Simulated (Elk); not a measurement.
# Which kernel shows the exciton? All-electron spectra of Li2Se (Fm-3m)

Wanted: ε₂ and ε(0) of Li2Se (Fm-3m) at five levels, with cost.

Calculated with Elk 11.2.3 (patched build); PBE with a scissors shift, linear response and BSE, all-electron APW+lo.

## (1) Starting point

Symmetry: Fm-3m, No. 225, cubic system. Conventional cell: a = 6.005 Å, b = 6.005 Å, c = 6.005 Å, α = 90.00°, β = 90.00°, γ = 90.00°. Li has 4 Se at 2.60 Å nearest. Se has 8 Li at 2.60 Å nearest. Farther neighbours and most contacts between anions are not listed.

The cell and positions come from the Crystallography Open Database and are kept as given unless a step says otherwise.

## (2) Ground state

The input, elk.in:

```
tasks
  0

xctype
  20

rgkmax
  8.5

gmaxvr
  18.0

lmaxapw
  10

lmaxo
  8

nxlo
  2

lorbcnd
  .true.

autolinengy
  .true.

tshift
  .false.

ngridk
  6 6 6

swidth
  0.0005

maxscl
  80

sppath
  './'

avec
  -0.0000000000 5.6739026892 5.6739026892
  5.6739026892 -0.0000000000 5.6739026892
  5.6739026892 5.6739026892 0.0000000000

atoms
  2
  'Li.in'
  2
  0.2500000000 0.2500000000 0.2500000000
  0.7500000000 0.7500000000 0.7500000000
  'Se.in'
  1
  0.0000000000 0.0000000000 0.0000000000
```

The run is started by

```bash
$ OMP_NUM_THREADS=8 elk > log
```

Numbers of over 12 decimals in the logs are rounded to 6 here.

Output:

```text
┌─────────────────────────┐
│ Elk code version 11.2.3 │
└─────────────────────────┘

All units are atomic (Hartree, Bohr, etc.)

┌─────────────────────────────────────────────────┐
│ Ground-state run starting from atomic densities │
└─────────────────────────────────────────────────┘

Lattice vectors :
  -0.000000000       5.673902689       5.673902689
   5.673902689      -0.000000000       5.673902689
   5.673902689       5.673902689       0.000000000

Reciprocal lattice vectors :
 -0.5536916697      0.5536916697      0.5536916697
  0.5536916697     -0.5536916697      0.5536916697
  0.5536916697      0.5536916697     -0.5536916697

Unit cell volume      :    365.3218473
Brillouin zone volume :   0.6789909098

Muffin-tin inner radius fraction :   0.1000000000E-01

Nuclei treated as point charges

Species : 1 (Li)
 parameters loaded from : Li.in
 name : lithium
 nuclear charge    :   -3.000000000
 electronic charge :    3.000000000
 atomic mass :    12652.66898
 muffin-tin radius :    1.800000000
 number of radial points in muffin-tin :    593
 inner part over the whole radius :   0.9806707936E-02
 number on inner part of muffin-tin    :    401
 approximate nuclear radius :   0.4000070961E-04
 number of mesh points to nuclear radius :    148
 atomic positions (lattice), magnetic fields (Cartesian) :
  1 :   0.25000000  0.25000000  0.25000000    0.00000000  0.00000000  0.00000000
  2 :  -0.25000000 -0.25000000 -0.25000000    0.00000000  0.00000000  0.00000000

Species : 2 (Se)
 parameters loaded from : Se.in
 name : selenium
 nuclear charge    :   -34.00000000
 electronic charge :    34.00000000
 atomic mass :    143935.2749
 muffin-tin radius :    2.400000000
 number of radial points in muffin-tin :    993
 inner part over the whole radius :   0.9976188588E-02
 number on inner part of muffin-tin    :    703
 approximate nuclear radius :   0.7785908700E-04
 number of mesh points to nuclear radius :    342
 atomic positions (lattice), magnetic fields (Cartesian) :
  1 :   0.00000000  0.00000000  0.00000000    0.00000000  0.00000000  0.00000000

Total number of atoms per unit cell :    3
Total muffin-tin volume :    106.7638847
 ratio of muffin-tin to unit cell volume :   0.2922460990

Spin treatment :
 spin-unpolarised

Number of Bravais lattice symmetries :   48
Number of crystal symmetries         :   48
Crystal has inversion symmetry
Real symmetric eigensolver will be used

k-point grid :      6     6     6
k-point offset :    0.000000000       0.000000000       0.000000000
k-point set is reduced with full crystal symmetry group
Total number of k-points :       16

Muffin-tin radius times maximum |G+k| :    8.500000000
 using average radius
Maximum |G+k| for APW functions       :    4.250000000
Maximum (1/2)|G+k|²                   :    9.031250000
Maximum |G| for potential and density :    18.00000000
[...]
electron kinetic            :      2503.6485654889
 core electron kinetic       :      2280.1541125481
 Coulomb                     :     -4857.4498207042
 Coulomb potential           :     -3798.6023643365
 nuclear-nuclear             :     -252.44674858667
 electron-nuclear            :     -5414.5831701241
 Hartree                     :      809.58009800656
 Madelung                    :     -2958.1486385359
 xc potential                :     -123.99133847080
 exchange                    :     -90.101167423616
 correlation                 :     -1.821291
 electron entropic           :    -0.10216578602747E-11
 total energy                :     -2445.7237140639

Difference between fixed linearisation and Fermi energies (dlefe) :  -0.1259671360

Density of states at Fermi energy :   0.1999197709E-06
 (states/Hartree/unit cell)

Estimated indirect band gap :   0.1237882827
 from k-point 1 to k-point 13
Estimated direct band gap   :   0.1360347561
 at k-point 1

Charges :
 core                        :    18.00000000
 valence                     :    22.00000000
 interstitial                :    3.043838391
 muffin-tins (core leakage)
  species : 1 (Li)
   atom 1                    :    2.131401334     (   0.000000000    )
   atom 2                    :    2.131401334     (   0.000000000    )
  species : 2 (Se)
   atom 1                    :    32.69335894     (  0.5866409612E-04)
 total in muffin-tins        :    36.95616161
 total calculated charge     :    39.99994660
 total charge                :    40.00000000
 error                       :   0.5339865849E-04

[... loops left out ...]

┌──────────────────┐
│ Loop number : 15 │
└──────────────────┘

Energies :
 Fermi                       :     0.66489269970365E-01
 sum of occupied eigenvalues :     -1415.1152484786
 electron kinetic            :      2503.3296845090
 core electron kinetic       :      2279.9738130961
 Coulomb                     :     -4856.8763582059
 Coulomb potential           :     -3798.9595881008
 nuclear-nuclear             :     -252.44674858667
 electron-nuclear            :     -5412.8966445797
 Hartree                     :      808.46703496046
 Madelung                    :     -2957.3965641555
 xc potential                :     -119.48534488681
 exchange                    :     -90.053447852571
 correlation                 :     -1.821601
 electron entropic           :    -0.10217683640050E-11
 total energy                :     -2445.4217230347

Difference between fixed linearisation and Fermi energies (dlefe) :  -0.1312911496

Density of states at Fermi energy :   0.1999193973E-06
 (states/Hartree/unit cell)

Estimated indirect band gap :   0.1095593383
 from k-point 1 to k-point 13
Estimated direct band gap   :   0.1242291502
 at k-point 1

Charges :
 core                        :    18.00000000
 valence                     :    22.00000000
 interstitial                :    3.114074749
 muffin-tins (core leakage)
  species : 1 (Li)
   atom 1                    :    2.140473932     (   0.000000000    )
   atom 2                    :    2.140473932     (   0.000000000    )
  species : 2 (Se)
   atom 1                    :    32.60497739     (  0.5863136305E-04)
 total in muffin-tins        :    36.88592525
 total calculated charge     :    39.99994524
 total charge                :    40.00000000
 error                       :   0.5476326198E-04

┌──────────────────────────────┐
│ Self-consistent loop stopped │
└──────────────────────────────┘

Wrote STATE.OUT
```

Run time: 11 s. Hardware: 8 threads of Arm Neoverse V2, shared host; peak memory 0.36 GiB.

Gap 2.98 eV, least direct gap 3.38 eV on this mesh.

## (3) TB09 potential

The TB09 potential is fitted to give wider gaps than a GGA at the cost of a density functional; the difference of the two least direct gaps sets the scissors shift.

elk.in: that of step 2 with these lines changed.

```diff
@@ -4,3 +4,3 @@
 xctype
-  20
+  100 208 12
 
@@ -18,9 +18,3 @@
 
-nxlo
-  2
-
 lorbcnd
-  .true.
-
-autolinengy
   .true.
@@ -37,3 +31,12 @@
 maxscl
-  80
+  35
+
+mixtype
+  3
+
+epspot
+  1.e-5
+
+epsengy
+  1.0
```

The run is started by

```bash
$ OMP_NUM_THREADS=8 elk > log
```

Output:

```text
┌─────────────────────────┐
│ Elk code version 11.2.3 │
└─────────────────────────┘

All units are atomic (Hartree, Bohr, etc.)

┌─────────────────────────────────────────────────┐
│ Ground-state run starting from atomic densities │
└─────────────────────────────────────────────────┘

Lattice vectors :
  -0.000000000       5.673902689       5.673902689
   5.673902689      -0.000000000       5.673902689
   5.673902689       5.673902689       0.000000000

Reciprocal lattice vectors :
 -0.5536916697      0.5536916697      0.5536916697
[...]
muffin-tins (core leakage)
  species : 1 (Li)
   atom 1                    :    2.115213009     (   0.000000000    )
   atom 2                    :    2.115213009     (   0.000000000    )
  species : 2 (Se)
   atom 1                    :    32.71386443     (  0.5383221793E-04)
 total in muffin-tins        :    36.94429045
 total calculated charge     :    39.99994965
 total charge                :    40.00000000
 error                       :   0.5034873654E-04

Tran-Blaha '09 constant c :    1.233522548

┌──────────────────────────────┐
│ Self-consistent loop stopped │
└──────────────────────────────┘

Wrote STATE.OUT
[key lines of the parts left out:]
total energy                :     -2353.2877118935
```

Wall time 33 s (8 threads); peak memory 0.37 GiB.

Gap 4.14 eV, least direct gap 4.74 eV on this mesh. The potential's own target was not met, but the gap had settled. The shift taken is 1.359 eV.

## (4) Shifted mesh for spectra

Spectra converge faster on a mesh shifted off the symmetry points, so the states are solved again there.

elk.in: that of step 3 with these lines changed.

```diff
@@ -4,3 +4,3 @@
 xctype
-  100 208 12
+  20
 
@@ -18,3 +18,9 @@
 
+nxlo
+  2
+
 lorbcnd
+  .true.
+
+autolinengy
   .true.
@@ -25,3 +31,3 @@
 ngridk
-  6 6 6
+  4 4 4
 
@@ -31,12 +37,9 @@
 maxscl
-  35
+  80
 
-mixtype
-  3
+vkloff
+  0.05 0.15 0.25
 
-epspot
-  1.e-5
-
-epsengy
-  1.0
+nempty
+  10
```

The run is started by

```bash
$ OMP_NUM_THREADS=8 elk > log
```

Output:

```text
┌─────────────────────────┐
│ Elk code version 11.2.3 │
└─────────────────────────┘

All units are atomic (Hartree, Bohr, etc.)

┌─────────────────────────────────────────────────┐
│ Ground-state run starting from atomic densities │
└─────────────────────────────────────────────────┘

Lattice vectors :
  -0.000000000       5.673902689       5.673902689
   5.673902689      -0.000000000       5.673902689
   5.673902689       5.673902689       0.000000000

Reciprocal lattice vectors :
 -0.5536916697      0.5536916697      0.5536916697
[...]
interstitial                :    3.112967838
 muffin-tins (core leakage)
  species : 1 (Li)
   atom 1                    :    2.140381172     (   0.000000000    )
   atom 2                    :    2.140381172     (   0.000000000    )
  species : 2 (Se)
   atom 1                    :    32.60626982     (  0.5863885708E-04)
 total in muffin-tins        :    36.88703216
 total calculated charge     :    39.99994485
 total charge                :    40.00000000
 error                       :   0.5514759561E-04

┌──────────────────────────────┐
│ Self-consistent loop stopped │
└──────────────────────────────┘

Wrote STATE.OUT
[key lines of the parts left out:]
total energy                :     -2445.4214920182
```

The job ended after 28 s (8 threads; peak memory 0.38 GiB).

Gap 3.07 eV, least direct gap 3.52 eV on this mesh.

## (5) Independent particles

The simplest spectrum: a sum over transitions, no local fields.

elk.in: that of step 4 with these lines changed.

```diff
@@ -1,3 +1,4 @@
 tasks
-  0
+  120
+  121
 
@@ -33,8 +34,2 @@
 
-swidth
-  0.0005
-
-maxscl
-  80
-
 vkloff
@@ -44,2 +39,20 @@
   10
+
+swidth
+  0.00551
+
+scissor
+  0.04994
+
+gmaxrf
+  2.5
+
+wplot
+  274 100 0
+  0.0 0.5049
+
+optcomp
+  1 1
+  2 2
+  3 3
```

The run is started by

```bash
$ OMP_NUM_THREADS=8 elk > log
```

Output:

```text
┌─────────────────────────────────┐
│ Elk code version 11.2.3 started │
└─────────────────────────────────┘

Info(readinput): the functional depends on the density's gradient
 muffin-tin radial points multiplied by    2.00000
 (not where nrmtscf is given)

┌────────────────────┐
│ Current task : 120 │
└────────────────────┘

Info(genpmat): 1 of 64 k-points
Info(genpmat): 6 of 64 k-points
[... further progress lines ...]

Info(writepmat):
 momentum matrix elements written to file PMAT.OUT

┌────────────────────┐
│ Current task : 121 │
└────────────────────┘
Info(dielectric): 1 of 64 k-points
Info(dielectric): 7 of 64 k-points
[... further progress lines ...]

Info(dielectric):
 dielectric tensor written to EPSILON_ij.OUT
 optical conductivity written to SIGMA_ij.OUT
 for components
  i = 1, j = 1
  i = 2, j = 2
  i = 3, j = 3

┌──────────────────┐
│ Elk code stopped │
└──────────────────┘
```

The job ended after 1.8 s (8 threads; peak memory 0.21 GiB).

ε(0) = 4.24, tallest peak 12.7 at 7.07 eV.

## (6) RPA with local fields

Local fields come in through the Hartree kernel.

elk.in: that of step 5 with these lines changed.

```diff
@@ -1,4 +1,3 @@
 tasks
-  120
-  121
+  320
 
@@ -47,3 +46,3 @@
 gmaxrf
-  2.5
+  1.5
 
@@ -57,2 +56,5 @@
   3 3
+
+fxctype
+  1
```

The run is started by

```bash
$ OMP_NUM_THREADS=8 elk > log
```

Output:

```text
┌─────────────────────────────────┐
│ Elk code version 11.2.3 started │
└─────────────────────────────────┘

Info(readinput): the functional depends on the density's gradient
 muffin-tin radial points multiplied by    2.00000
 (not where nrmtscf is given)

┌────────────────────┐
│ Current task : 320 │
└────────────────────┘
Info(tddftlr): 1 of 64 k-points
Info(tddftlr): 2 of 64 k-points
[... further progress lines ...]

Info(tddftlr):
 Dielectric tensor written to EPSILON_TDDFT_ij.OUT
 Inverse written to EPSINV_TDDFT_ij.OUT
 Macroscopic part written to EPSM_TDDFT_ij.OUT
 for components
  i = 1, j = 1
  i = 2, j = 2
  i = 3, j = 3

 Faraday angle parameters Δδ and Δβ written to FARADAY.OUT
 MOKE Kerr angle written to KERR_TDDFT.OUT
 Magnetic linear dichroism (MLD) spectrum written to MLD.OUT

 Note that the q-vector is zero and therefore the head of the
 tensor is a 3 × 3 matrix and the wings are 3 × ngrf matrices

┌──────────────────┐
│ Elk code stopped │
└──────────────────┘
```

Wall time 4.7 s (8 threads); peak memory 0.26 GiB; 27 s of CPU time.

ε(0) = 3.64, tallest peak 8.85 at 7.07 eV.

## (7) Bootstrap kernel

The bootstrap kernel is long-ranged and tied to the screening, and can bind an exciton.

elk.in: that of step 6 with these lines changed.

```diff
@@ -58,3 +58,3 @@
 fxctype
-  1
+  210
```

The run is started by

```bash
$ OMP_NUM_THREADS=8 elk > log
```

Output:

```text
┌─────────────────────────────────┐
│ Elk code version 11.2.3 started │
└─────────────────────────────────┘

Info(readinput): the functional depends on the density's gradient
 muffin-tin radial points multiplied by    2.00000
 (not where nrmtscf is given)

┌────────────────────┐
│ Current task : 320 │
└────────────────────┘
Info(tddftlr): 1 of 64 k-points
Info(tddftlr): 2 of 64 k-points
[... further progress lines ...]
Info(tddftlr): done 10 bootstrap iterations
 head of matrix v⁻¹⸍² f_xc v⁻¹⸍² :   0.1877568189
  multiplied by -4π gives α :   -2.359421771

Info(tddftlr):
 Dielectric tensor written to EPSILON_TDDFT_ij.OUT
 Inverse written to EPSINV_TDDFT_ij.OUT
 Macroscopic part written to EPSM_TDDFT_ij.OUT
 for components
  i = 1, j = 1
  i = 2, j = 2
  i = 3, j = 3

 Faraday angle parameters Δδ and Δβ written to FARADAY.OUT
 MOKE Kerr angle written to KERR_TDDFT.OUT
 Magnetic linear dichroism (MLD) spectrum written to MLD.OUT

 Note that the q-vector is zero and therefore the head of the
 tensor is a 3 × 3 matrix and the wings are 3 × ngrf matrices

┌──────────────────┐
│ Elk code stopped │
└──────────────────┘
```

Run time: 4.8 s. Hardware: 8 threads; peak memory 0.26 GiB; 27 s of CPU time.

ε(0) = 4.15, tallest peak 11.3 at 6.32 eV.

## (8) Adiabatic LDA kernel

A local kernel lacks the 1/q² term that binds excitons in a solid.

elk.in: that of step 7 with these lines changed.

```diff
@@ -58,3 +58,3 @@
 fxctype
-  210
+  3
```

The run is started by

```bash
$ OMP_NUM_THREADS=8 elk > log
```

Output:

```text
┌─────────────────────────────────┐
│ Elk code version 11.2.3 started │
└─────────────────────────────────┘

Info(readinput): the functional depends on the density's gradient
 muffin-tin radial points multiplied by    2.00000
 (not where nrmtscf is given)

┌────────────────────┐
│ Current task : 320 │
└────────────────────┘
Info(tddftlr): 1 of 64 k-points
Info(tddftlr): 2 of 64 k-points
[... further progress lines ...]

Info(tddftlr):
 Dielectric tensor written to EPSILON_TDDFT_ij.OUT
 Inverse written to EPSINV_TDDFT_ij.OUT
 Macroscopic part written to EPSM_TDDFT_ij.OUT
 for components
  i = 1, j = 1
  i = 2, j = 2
  i = 3, j = 3

 Faraday angle parameters Δδ and Δβ written to FARADAY.OUT
 MOKE Kerr angle written to KERR_TDDFT.OUT
 Magnetic linear dichroism (MLD) spectrum written to MLD.OUT

 Note that the q-vector is zero and therefore the head of the
 tensor is a 3 × 3 matrix and the wings are 3 × ngrf matrices

┌──────────────────┐
│ Elk code stopped │
└──────────────────┘
```

The job ended after 6.3 s (8 threads; peak memory 0.26 GiB; 29 s of CPU time).

ε(0) = 3.78, tallest peak 9.45 at 7.07 eV.

## (9) Inverse dielectric matrix

The static inverse dielectric matrix screens the electron-hole attraction in the next steps.

elk.in: that of step 8 with these lines changed.

```diff
@@ -1,3 +1,3 @@
 tasks
-  320
+  180
 
@@ -46,3 +46,3 @@
 gmaxrf
-  1.5
+  2.5
 
@@ -56,5 +56,2 @@
   3 3
-
-fxctype
-  3
```

The run is started by

```bash
$ OMP_NUM_THREADS=8 elk > log
```

Output:

```text
┌─────────────────────────────────┐
│ Elk code version 11.2.3 started │
└─────────────────────────────────┘

Info(readinput): the functional depends on the density's gradient
 muffin-tin radial points multiplied by    2.00000
 (not where nrmtscf is given)

┌────────────────────┐
│ Current task : 180 │
└────────────────────┘

Info(epsinv): 1 of 8 q-points
Info(epsinv): 2 of 8 q-points
[... further progress lines ...]

Info(writeepsinv):
 inverse RPA dielectric function, ϵ⁻¹(G,G',q,w), written to EPSINV.OUT

┌──────────────────┐
│ Elk code stopped │
└──────────────────┘
```

Elapsed: 61 s, on 8 threads; peak memory 0.27 GiB; 6.9 min of CPU time.

## (10) BSE

Light makes an electron and a hole together. The Bethe-Salpeter equation adds their screened attraction and their exchange, in a window of bands around the gap.

elk.in: that of step 9 with these lines changed.

```diff
@@ -1,3 +1,5 @@
 tasks
-  180
+  185
+  186
+  187
 
@@ -57,2 +59,8 @@
 
+nvbse
+  4
+
+ncbse
+  4
+
 sppath
```

The run is started by

```bash
$ OMP_NUM_THREADS=8 elk > log
```

Output:

```text
┌─────────────────────────────────┐
│ Elk code version 11.2.3 started │
└─────────────────────────────────┘

Info(readinput): the functional depends on the density's gradient
 muffin-tin radial points multiplied by    2.00000
 (not where nrmtscf is given)

┌────────────────────┐
│ Current task : 185 │
└────────────────────┘

Info(writehmlbse): setting up BSE Hamiltonian matrix
Info(hmlxbse): 1 of 64 k-points
Info(hmlxbse): 2 of 64 k-points
[... further progress lines ...]

Info(writehmlbse): BSE Hamiltonian matrix written to HMLBSE.OUT

┌────────────────────┐
│ Current task : 186 │
└────────────────────┘
Info(writeevbse): diagonalising the BSE Hamiltonian matrix

Info(writeevbse):
 BSE eigenvectors and eigenvalues written to EVBSE.OUT
 BSE eigenvalues written to EIGVAL_BSE.OUT

┌────────────────────┐
│ Current task : 187 │
└────────────────────┘

Info(dielectric_bse):
 dielectric tensor written to EPSILON_BSE_ij.OUT
 for components
  i = 1, j = 1
  i = 2, j = 2
  i = 3, j = 3

┌──────────────────┐
│ Elk code stopped │
└──────────────────┘
```

Run time: 43 s. Hardware: 8 threads; peak memory 0.32 GiB.

ε(0) = 4.70, tallest peak 18.7 at 5.06 eV; lowest state 4.179 eV.

The ε₂, BSE has structure finer than the step of the table below, so its rows give means over 0.5 eV, whole bins alone (the curve runs from 0 to 13.7 eV). Peaks (eV: height): 4.21: 6.87, 5.06: 18.7, 6.32: 10.2.

Broadening 0.15 eV; scissors 1.36 eV from TB09; shifted mesh; transition window only; mean of xx, yy and zz. Limits: finite bands, cutoff and mesh; coarse k mesh; exciton not shown settled in the k mesh. ε₂, BSE against photon energy; means over each step:

| photon energy (eV) | ε₂, BSE |
| --- | --- |
| 0.5 | 0.0178 |
| 1.0 | 0.0377 |
| 1.5 | 0.0626 |
| 2.0 | 0.0974 |
| 2.5 | 0.153 |
| 3.0 | 0.263 |
| 3.5 | 0.583 |
| 4.0 | 3.41 |
| 4.5 | 3.90 |
| 5.0 | 12.2 |
| 5.5 | 7.13 |
| 6.0 | 7.62 |
| 6.5 | 8.15 |
| 7.0 | 6.60 |
| 7.5 | 4.12 |
| 8.0 | 2.87 |
| 8.5 | 3.33 |
| 9.0 | 2.69 |
| 9.5 | 2.11 |
| 10.0 | 1.60 |
| 10.5 | 0.964 |
| 11.0 | 0.599 |
| 11.5 | 0.235 |
| 12.0 | 0.110 |
| 12.5 | 0.0769 |
| 13.0 | 0.0656 |

(Continued in part 2 of 2.)

[Paths, hosts, dates, memory and timing lines, banners, echoed tables and standing remarks are left out of the program output.]

[Logs are printed without paths, hosts, clocks, repeated set-up lines and the standing remarks that a program may print on its own settings, such as how far it seeks lower states.]

[Runs of the session that timed out or met a known fault of the program may be left out.]

[Hosts, paths, dates, database ids (printed as entryN), source tags and the programs' standing remarks are cut or masked in the printed files.]
